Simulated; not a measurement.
## LiTaO3 (R3c): the host for defect calculations

Aim: the runs on the perfect crystal LiTaO3 (R3c) that a defect calculation needs first.

Calculated with an electronic-structure code; plane-wave PAW DFT, PBEsol; relaxation of the defect-free supercell from random displacements, a test of the host's stability.

**1. Set-up**

The cell holds 80 atoms: 16 Li, 16 Ta and 48 O. Cell: a = 10.934 Å, b = 10.934 Å, c = 10.934 Å, α = 56.1°, β = 56.1°, γ = 56.1°.

**2. Defect free supercell relaxed from displaced atoms**

The input displaces the atoms at random before the relaxation, so that it can leave a symmetric saddle if there is one.

pristine.rattled/input.yaml reads:

```yaml
crystal:
  lattice:
    - [5.1392061616, 2.9671220276, 9.1829968981]
    - [-5.1392061616, 2.9671220276, 9.1829968981]
    - [0.0, -5.9342441549, 9.1829968659]
  atoms:
    - { symbol: Li, position: [0.141201642, 0.141201642, 0.141201642] }
    - { symbol: Li, position: [0.391201642, 0.391201642, 0.391201642] }
    - { symbol: Ta, position: [0.4995956336, 0.4995956336, 0.4995956336] }
    - { symbol: Ta, position: [0.2495956336, 0.2495956336, 0.2495956336] }
    - { symbol: O, position: [0.4322709464, 0.3085334546, 0.1124978182] }
    - { symbol: O, position: [0.1822709464, 0.3624978182, 0.0585334546] }
    - { symbol: O, position: [0.3624978182, 0.0585334546, 0.1822709464] }
    - { symbol: O, position: [0.0585334546, 0.1822709464, 0.3624978182] }
    - { symbol: O, position: [0.1124978182, 0.4322709464, 0.3085334546] }
    - { symbol: O, position: [0.3085334546, 0.1124978182, 0.4322709464] }
    - { symbol: Li, position: [0.141201642, 0.141201642, 0.641201642] }
    - { symbol: Li, position: [0.391201642, 0.391201642, 0.891201642] }
    - { symbol: Ta, position: [0.4995956336, 0.4995956336, 0.9995956336] }
    - { symbol: Ta, position: [0.2495956336, 0.2495956336, 0.7495956336] }
    - { symbol: O, position: [0.4322709464, 0.3085334546, 0.6124978183] }
    - { symbol: O, position: [0.1822709464, 0.3624978182, 0.5585334546] }
    - { symbol: O, position: [0.3624978182, 0.0585334546, 0.6822709464] }
    - { symbol: O, position: [0.0585334546, 0.1822709464, 0.8624978182] }
    - { symbol: O, position: [0.1124978182, 0.4322709464, 0.8085334546] }
    - { symbol: O, position: [0.3085334546, 0.1124978182, 0.9322709464] }
    - { symbol: Li, position: [0.141201642, 0.641201642, 0.141201642] }
    - { symbol: Li, position: [0.391201642, 0.891201642, 0.391201642] }
    - { symbol: Ta, position: [0.4995956336, 0.9995956336, 0.4995956336] }
    - { symbol: Ta, position: [0.2495956336, 0.7495956336, 0.2495956336] }
    - { symbol: O, position: [0.4322709464, 0.8085334546, 0.1124978182] }
    - { symbol: O, position: [0.1822709464, 0.8624978182, 0.0585334546] }
    - { symbol: O, position: [0.3624978182, 0.5585334546, 0.1822709464] }
    - { symbol: O, position: [0.0585334546, 0.6822709464, 0.3624978182] }
    - { symbol: O, position: [0.1124978182, 0.9322709464, 0.3085334546] }
    - { symbol: O, position: [0.3085334546, 0.6124978183, 0.4322709464] }
    - { symbol: Li, position: [0.141201642, 0.641201642, 0.641201642] }
    - { symbol: Li, position: [0.391201642, 0.891201642, 0.891201642] }
    - { symbol: Ta, position: [0.4995956336, 0.9995956336, 0.9995956336] }
    - { symbol: Ta, position: [0.2495956336, 0.7495956336, 0.7495956336] }
    - { symbol: O, position: [0.4322709464, 0.8085334546, 0.6124978183] }
    - { symbol: O, position: [0.1822709464, 0.8624978182, 0.5585334546] }
    - { symbol: O, position: [0.3624978182, 0.5585334546, 0.6822709464] }
    - { symbol: O, position: [0.0585334546, 0.6822709464, 0.8624978182] }
    - { symbol: O, position: [0.1124978182, 0.9322709464, 0.8085334546] }
    - { symbol: O, position: [0.3085334546, 0.6124978183, 0.9322709464] }
    - { symbol: Li, position: [0.641201642, 0.141201642, 0.141201642] }
    - { symbol: Li, position: [0.891201642, 0.391201642, 0.391201642] }
    - { symbol: Ta, position: [0.9995956336, 0.4995956336, 0.4995956336] }
    - { symbol: Ta, position: [0.7495956336, 0.2495956336, 0.2495956336] }
    - { symbol: O, position: [0.9322709464, 0.3085334546, 0.1124978182] }
    - { symbol: O, position: [0.6822709464, 0.3624978182, 0.0585334546] }
    - { symbol: O, position: [0.8624978182, 0.0585334546, 0.1822709464] }
    - { symbol: O, position: [0.5585334546, 0.1822709464, 0.3624978182] }
    - { symbol: O, position: [0.6124978183, 0.4322709464, 0.3085334546] }
    - { symbol: O, position: [0.8085334546, 0.1124978182, 0.4322709464] }
    - { symbol: Li, position: [0.641201642, 0.141201642, 0.641201642] }
    - { symbol: Li, position: [0.891201642, 0.391201642, 0.891201642] }
    - { symbol: Ta, position: [0.9995956336, 0.4995956336, 0.9995956336] }
    - { symbol: Ta, position: [0.7495956336, 0.2495956336, 0.7495956336] }
    - { symbol: O, position: [0.9322709464, 0.3085334546, 0.6124978183] }
    - { symbol: O, position: [0.6822709464, 0.3624978182, 0.5585334546] }
    - { symbol: O, position: [0.8624978182, 0.0585334546, 0.6822709464] }
    - { symbol: O, position: [0.5585334546, 0.1822709464, 0.8624978182] }
    - { symbol: O, position: [0.6124978183, 0.4322709464, 0.8085334546] }
    - { symbol: O, position: [0.8085334546, 0.1124978182, 0.9322709464] }
    - { symbol: Li, position: [0.641201642, 0.641201642, 0.141201642] }
    - { symbol: Li, position: [0.891201642, 0.891201642, 0.391201642] }
    - { symbol: Ta, position: [0.9995956336, 0.9995956336, 0.4995956336] }
    - { symbol: Ta, position: [0.7495956336, 0.7495956336, 0.2495956336] }
    - { symbol: O, position: [0.9322709464, 0.8085334546, 0.1124978182] }
    - { symbol: O, position: [0.6822709464, 0.8624978182, 0.0585334546] }
    - { symbol: O, position: [0.8624978182, 0.5585334546, 0.1822709464] }
    - { symbol: O, position: [0.5585334546, 0.6822709464, 0.3624978182] }
    - { symbol: O, position: [0.6124978183, 0.9322709464, 0.3085334546] }
    - { symbol: O, position: [0.8085334546, 0.6124978183, 0.4322709464] }
    - { symbol: Li, position: [0.641201642, 0.641201642, 0.641201642] }
    - { symbol: Li, position: [0.891201642, 0.891201642, 0.891201642] }
    - { symbol: Ta, position: [0.9995956336, 0.9995956336, 0.9995956336] }
    - { symbol: Ta, position: [0.7495956336, 0.7495956336, 0.7495956336] }
    - { symbol: O, position: [0.9322709464, 0.8085334546, 0.6124978183] }
    - { symbol: O, position: [0.6822709464, 0.8624978182, 0.5585334546] }
    - { symbol: O, position: [0.8624978182, 0.5585334546, 0.6822709464] }
    - { symbol: O, position: [0.5585334546, 0.6822709464, 0.8624978182] }
    - { symbol: O, position: [0.6124978183, 0.9322709464, 0.8085334546] }
    - { symbol: O, position: [0.8085334546, 0.6124978183, 0.9322709464] }
basis:
  ecutwfc: 420
  xc_grid: 2
hamiltonian:
  xc: pbesol
kpoints:
  mp_grid: { grid: [1, 1, 1], shift: [0.25, 0.25, 0.25] }
scf:
  occupations: { method: fermi_dirac, width: 0.01 }
  max_iter: 80
output:
  forces: true
relax:
  f_tol: 0.01
  max_steps: 120
  random_displacement: { amplitude: 0.08, seed: 8756 }
checkpoint:
  write: "../pristine.rattled.run"
  compress: false
  write_wavefunctions: false
  write_every: 100000
```

Run with:

```
$ dft run input.yaml --threads 4 --pin off --max-ram 7536MiB --backend cpu --events-out ev --progress --plain --runs-dir out
```

Numbers of over 12 decimals in the logs are rounded to 6 here.

The program printed:

```text
[... repeated set-up lines and file paths are left out, and long positions are rounded to six places ...]
Engine: dft, aarch64-unknown-linux-gnu
Pseudopotentials: kind: paw
Pseudopotential: Li, paw, valence charge 3, recommended cutoff 420 eV (normal), Li.paw
Pseudopotential: Ta, paw, valence charge 13, recommended cutoff 420 eV (normal), Ta.paw
Pseudopotential: O, paw, valence charge 6, recommended cutoff 420 eV (normal), O.paw
Functional definition: PBEsol
  exchange = pbesol_x
  correlation = pbesol_c
Crystal: 80 atoms, lattice volume = 840.170 Å³
Basis set: ecut = 420 eV, 16399 PW (Γ), exchange–correlation on 150×150×150 points (8 copies of the dense FFT grid, shifted against one another)
Bands: 352, of which v1, the nominal top of the filled ones, is band 272 counted from 1 (271 counted from 0)
Symmetry: 1 space group operations
k-points: 1
Non-local potential: Li, projectors of the file, l = 0: 3, l = 1: 2, l = 2: 1
Non-local potential: Ta, projectors of the file, l = 0: 3, l = 1: 2, l = 2: 2, l = 3: 1
Non-local potential: O, projectors of the file, l = 0: 2, l = 1: 2, l = 2: 1
PAW form: soft (Blöchl's): semilocal exchange-correlation on the pseudo side does not see the compensation charge
PAW frozen core: Ta, regenerated for the run's functional, and the local potential with it (the file was generated under x = pbe(κ = 0.804, μ = 0.219515), c = pbe(β = 0.066725))
PAW frozen core: O, regenerated for the run's functional, and the local potential with it (the file was generated under x = pbe(κ = 0.804, μ = 0.219515), c = pbe(β = 0.066725))
PAW one-centre angular grid: Li, 110 points (default); XC on 64 Gauss nodes
PAW one-centre angular grid: Ta, 590 points (default); XC on 64 Gauss nodes
PAW one-centre angular grid: O, 110 points (default); XC on 64 Gauss nodes
Initial density: superposition of atomic densities (neutral atoms: chi_scale 0, normalization atom), corrected by the library's trained network
Initial wavefunctions: pseudopotential atomic-orbital guess
Functional: x = pbesol(κ = 0.804, μ = 0.123457), c = pbesol(β = 0.046)
SCF iter   1: F=—  HF=-187167.844091 eV  |F-HF|=—  |Δ(HF+E_count)|=         —  Δρ=1.74e-2  dr2=2.22e0  ethr=1.77e-3  ⟨swp⟩=6.0  Hψ=1326  notcnv=0  defer=61
preconditioner: auto → Resta (q_TF=auto, 2.538 Å⁻¹)  ε∞=5.1  [insulator: Δε(μ)=3.259 eV  Ē_g=12.327 eV  σ=0.010 eV  W_gap=1.00  n_scr=222 (ndim 8)  ℏωp=25.1 eV  f_vac=0.018  D(μ)=0.00/eV (n_scr^D=0)  ε∞_Penn≈5.1]
SCF iter   2: F=—  HF=-187167.340420 eV  |F-HF|=—  |Δ(HF+E_count)|=   5.04e-1  Δρ=4.30e-3  dr2=1.08e-1  ethr=4.08e-4  ⟨swp⟩=2.0  Hψ=558  notcnv=0  defer=75
SCF iter   3: F=—  HF=-187167.318054 eV  |F-HF|=—  |Δ(HF+E_count)|=   2.24e-2  Δρ=1.29e-3  dr2=9.26e-3  ethr=1.98e-5  ⟨swp⟩=2.0  Hψ=451  notcnv=0  defer=75
SCF iter   4: F=—  HF=-187167.318935 eV  |F-HF|=—  |Δ(HF+E_count)|=   8.81e-4  Δρ=6.33e-4  dr2=2.93e-3  ethr=1.70e-6  ⟨swp⟩=2.0  Hψ=538  notcnv=0  defer=75
SCF iter   5: F=—  HF=-187167.318492 eV  |F-HF|=—  |Δ(HF+E_count)|=   4.43e-4  Δρ=1.39e-4  dr2=1.62e-4  ethr=5.38e-7  ⟨swp⟩=2.0  Hψ=465  notcnv=0  defer=75
SCF iter   6: F=—  HF=-187167.318604 eV  |F-HF|=—  |Δ(HF+E_count)|=   1.12e-4  Δρ=5.16e-5  dr2=2.19e-5  ethr=2.97e-8  ⟨swp⟩=2.0  Hψ=532  notcnv=0  defer=75
SCF iter   7: F=—  HF=-187167.318605 eV  |F-HF|=—  |Δ(HF+E_count)|=   6.95e-7  Δρ=2.38e-5  dr2=4.90e-6  ethr=4.02e-9  ⟨swp⟩=2.0  Hψ=543  notcnv=0  defer=75
SCF iter   8: F=-187167.318605 eV  HF=-187167.318606 eV  |F-HF|=1.09e-7  |Δ(HF+E_count)|=   3.73e-7  Δρ=7.84e-6  dr2=5.30e-7  ethr=4.60e-10  ⟨swp⟩=4.0  Hψ=896  notcnv=0
SCF 1 converged in 8 iterations: F = -187167.318605 eV  dr2 = 5.30e-7
  greatest PAW one-centre occupation: 1.000 electrons in one spin orbital (limit 2), on the Li atom at site 11 (counted from 0), in its partial waves of l = 0
relax step   1: F+E_penalty+E_count = -187167.31860543 eV  Δ(F+E_penalty+E_count) = +0.000e0 eV  max|allowed force component| = 3.678e0 eV/Å  Δτ_max = 0.0000 Å  (8 SCF iters, dr2 threshold 2.50e-6 eV, accepted)
[...]
relax step   2: F+E_penalty+E_count = -187169.99666959 eV  Δ(F+E_penalty+E_count) = -2.678e0 eV  max|allowed force component| = 8.759e-1 eV/Å  Δτ_max = 0.1193 Å  (7 SCF iters, dr2 threshold 1.00e-4 eV, accepted)
relax step   3: F+E_penalty+E_count = -187170.50930100 eV  Δ(F+E_penalty+E_count) = -5.126e-1 eV  max|allowed force component| = 1.477e-1 eV/Å  Δτ_max = 0.1169 Å  (7 SCF iters, dr2 threshold 4.79e-5 eV, accepted)
relax step   4: F+E_penalty+E_count = -187170.52713773 eV  Δ(F+E_penalty+E_count) = -1.784e-2 eV  max|allowed force component| = 5.509e-2 eV/Å  Δτ_max = 0.0496 Å  (7 SCF iters, dr2 threshold 1.36e-6 eV, accepted)
relax step   5: F+E_penalty+E_count = -187170.53897550 eV  Δ(F+E_penalty+E_count) = -1.184e-2 eV  max|allowed force component| = 9.090e-3 eV/Å  Δτ_max = 0.0223 Å  (7 SCF iters, dr2 threshold 1.90e-7 eV, accepted)
[...]
relax step   6: F+E_penalty+E_count = -187170.53897551 eV  Δ(F+E_penalty+E_count) = -1.531e-8 eV  max|allowed force component| = 9.073e-3 eV/Å  Δτ_max = 0.0000 Å  (2 SCF iters, accepted)
SCF converged after 2 iterations
Free energy (F): -187170.538976 eV
Harris-Foulkes:  -187170.538975 eV  (|F-HF|=4.93e-8)
Internal energy: -187170.538976 eV  (E = F + TS)
[...]
E_smearing   = -0.000000  (= −TS)
  E_closure    = 0.000000  (closes the sum)
  Σ components = -187170.538976   (vs F -187170.538976, Δ=0.00e0)
--- Forces (eV/Å), atoms counted from 1 ---
  atom   1  Li    -0.00030758    -0.00009191    -0.00865023
  atom   2  Li    -0.00036167    -0.00051507    -0.00817953
  atom   3  Ta     0.00035967    -0.00099216     0.00695822
  atom   4  Ta    -0.00080629    -0.00031513     0.00651149
  atom   5  O      0.00371175     0.00212813     0.00129747
  atom   6  O      0.00453090     0.00274916    -0.00030561
  atom   7  O     -0.00017846    -0.00415712    -0.00012611
  atom   8  O     -0.00366381     0.00227257     0.00143017
  atom   9  O     -0.00182678     0.00187471     0.00044313
  atom  10  O      0.00027858    -0.00495164     0.00068080
  atom  11  Li     0.00037665     0.00053401    -0.00824254
  atom  12  Li    -0.00005690     0.00006292    -0.00864295
  atom  13  Ta    -0.00224359     0.00151664     0.00687744
  atom  14  Ta    -0.00136924     0.00137906     0.00658742
  atom  15  O      0.00267464     0.00193915     0.00003679
  atom  16  O      0.00495619     0.00233902     0.00020650
  atom  17  O      0.00051579    -0.00396719    -0.00074636
  atom  18  O     -0.00380514     0.00229792     0.00096120
  atom  19  O     -0.00274369     0.00187697    -0.00026553
  atom  20  O     -0.00046333    -0.00467621     0.00082926
  atom  21  Li    -0.00030650     0.00103493    -0.00800601
  atom  22  Li     0.00038098    -0.00049207    -0.00834659
  atom  23  Ta     0.00144412    -0.00157513     0.00739079
  atom  24  Ta    -0.00333848     0.00036030     0.00805495
[...]
atom  73  Ta     0.00053289     0.00232901     0.00570895
  atom  74  Ta     0.00157842     0.00041591     0.00724112
  atom  75  O      0.00451307     0.00136124    -0.00073558
  atom  76  O      0.00300807     0.00276727     0.00004006
  atom  77  O     -0.00100141    -0.00300534     0.00041937
  atom  78  O     -0.00292785     0.00035156    -0.00055092
  atom  79  O     -0.00393065     0.00115744     0.00092153
  atom  80  O     -0.00015677    -0.00391076     0.00055894
  max |Σ_I F_I| component: 8.07e-6 eV/Å
--- Relaxed structure (6 steps of the walk, 6 accepted, 0 SCFs on fresh bases) ---
  F+E_penalty+E_count = -187170.53897551 eV   max|allowed force component| = 9.073e-3 eV/Å
  atoms:
    - { symbol: Li, position: [0.141504, 0.140844, 0.141693] }
    - { symbol: Li, position: [0.391502, 0.390839, 0.391677] }
    - { symbol: Ta, position: [0.499909, 0.499263, 0.500100] }
    - { symbol: Ta, position: [0.249896, 0.249274, 0.250096] }
    - { symbol: O, position: [0.432229, 0.307788, 0.112043] }
    - { symbol: O, position: [0.182213, 0.361243, 0.058628] }
    - { symbol: O, position: [0.361889, 0.057794, 0.182409] }
    - { symbol: O, position: [0.058434, 0.181589, 0.362029] }
    - { symbol: O, position: [0.111851, 0.431612, 0.308603] }
    - { symbol: O, position: [0.308421, 0.111244, 0.432419] }
    - { symbol: Li, position: [0.141440, 0.140852, 0.641723] }
    - { symbol: Li, position: [0.391473, 0.390875, 0.891687] }
    - { symbol: Ta, position: [0.499917, 0.499252, 1.000091] }
    - { symbol: Ta, position: [0.249913, 0.249252, 0.750107] }
    - { symbol: O, position: [0.432243, 0.307771, 0.612060] }
    - { symbol: O, position: [0.182218, 0.361234, 0.558631] }
    - { symbol: O, position: [0.361871, 0.057785, 0.682432] }
    - { symbol: O, position: [0.058432, 0.181571, 0.862062] }
    - { symbol: O, position: [0.111869, 0.431590, 0.808614] }
    - { symbol: O, position: [0.308431, 0.111212, 0.932428] }
    - { symbol: Li, position: [0.141471, 0.640808, 0.141708] }
    - { symbol: Li, position: [0.391491, 0.890865, 0.391659] }
    - { symbol: Ta, position: [0.499893, 0.999264, 0.500105] }
    - { symbol: Ta, position: [0.249923, 0.749243, 0.250095] }
    - { symbol: O, position: [0.432240, 0.807791, 0.112056] }
    - { symbol: O, position: [0.182224, 0.861229, 0.058633] }
    - { symbol: O, position: [0.361882, 0.557785, 0.182414] }
    - { symbol: O, position: [0.058437, 0.681577, 0.362061] }
    - { symbol: O, position: [0.111863, 0.931588, 0.308616] }
    - { symbol: O, position: [0.308437, 0.611222, 0.432414] }
    - { symbol: Li, position: [0.141489, 0.640791, 0.641679] }
    - { symbol: Li, position: [0.391466, 0.890871, 0.891701] }
    - { symbol: Ta, position: [0.499919, 0.999263, 1.000087] }
    - { symbol: Ta, position: [0.249897, 0.749272, 0.750094] }
    - { symbol: O, position: [0.432231, 0.807781, 0.612059] }
    - { symbol: O, position: [0.182223, 0.861240, 0.558617] }
    - { symbol: O, position: [0.361854, 0.557794, 0.682412] }
    - { symbol: O, position: [0.058423, 0.681584, 0.862050] }
    - { symbol: O, position: [0.111850, 0.931588, 0.808627] }
    - { symbol: O, position: [0.308421, 0.611213, 0.932413] }
    - { symbol: Li, position: [0.641492, 0.140826, 0.141696] }
    - { symbol: Li, position: [0.891480, 0.390880, 0.391690] }
    - { symbol: Ta, position: [0.999901, 0.499258, 0.500103] }
    - { symbol: Ta, position: [0.749899, 0.249260, 0.250109] }
[...]
- { symbol: Li, position: [0.641491, 0.140857, 0.641680] }
    - { symbol: Li, position: [0.891502, 0.390856, 0.891691] }
    - { symbol: Ta, position: [0.999894, 0.499263, 1.000099] }
    - { symbol: Ta, position: [0.749892, 0.249270, 0.750108] }
[...]
- { symbol: Li, position: [0.641468, 0.640831, 0.141699] }
    - { symbol: Li, position: [0.891511, 0.890859, 0.391700] }
    - { symbol: Ta, position: [0.999911, 0.999260, 0.500085] }
    - { symbol: Ta, position: [0.749906, 0.749262, 0.250098] }
[...]
- { symbol: O, position: [0.611862, 0.931576, 0.308634] }
    - { symbol: O, position: [0.808427, 0.611207, 0.432429] }
    - { symbol: Li, position: [0.641494, 0.640826, 0.641690] }
    - { symbol: Li, position: [0.891491, 0.890838, 0.891634] }
    - { symbol: Ta, position: [0.999897, 0.999254, 1.000121] }
    - { symbol: Ta, position: [0.749887, 0.749271, 0.750098] }
    - { symbol: O, position: [0.932216, 0.807801, 0.612060] }
    - { symbol: O, position: [0.682228, 0.861219, 0.558621] }
    - { symbol: O, position: [0.861868, 0.557764, 0.682441] }
    - { symbol: O, position: [0.558412, 0.681606, 0.862056] }
    - { symbol: O, position: [0.611872, 0.931606, 0.808600] }
    - { symbol: O, position: [0.808411, 0.611229, 0.932424] }
[key lines of the parts left out:]
Fermi energy:    9.661535 eV
```

Wall time 2.7 min (4 threads of Arm Neoverse N1, shared host); peak memory 1.8 GiB.

The steps of the relaxation:

```csv
step,energy less that of the first step (eV),largest force component (eV/Å)
1,0.0000,3.6776
2,-2.6781,0.8759
3,-3.1907,0.1477
4,-3.2085,0.0551
5,-3.2204,0.0091
6,-3.2204,0.0091
```

The relaxation ends 40 meV an atom lower than the displaced start, with a largest force component of 0.0091 eV/Å.

**3. Outcome**

| Quantity | Value |
| --- | --- |
| symmetric supercell less the displaced and relaxed one | 0.000 eV |

**Reading.** The energy fell by 3.220 eV from the randomly displaced start; against the sites as typed, Ta14 ends farthest off, by 0.01 Å, once the mean shift is taken out. The displaced cell ends within 0.01 eV of the symmetric one, so no lower structure shows in this supercell. All at zero temperature.

[Logs are printed without paths, hosts, clocks, repeated set-up lines and the standing remarks that a program may print on its own settings, such as how far it seeks lower states.]

[Hosts, paths, dates, database ids (printed as entryN), source tags and the programs' standing remarks are cut or masked in the printed files.]

[Runs of the host that timed out are not shown.]

[For some hosts the program warned that the k-mesh of the response run may be too coarse for force constants and the static dielectric constant; such warnings are not always shown.]
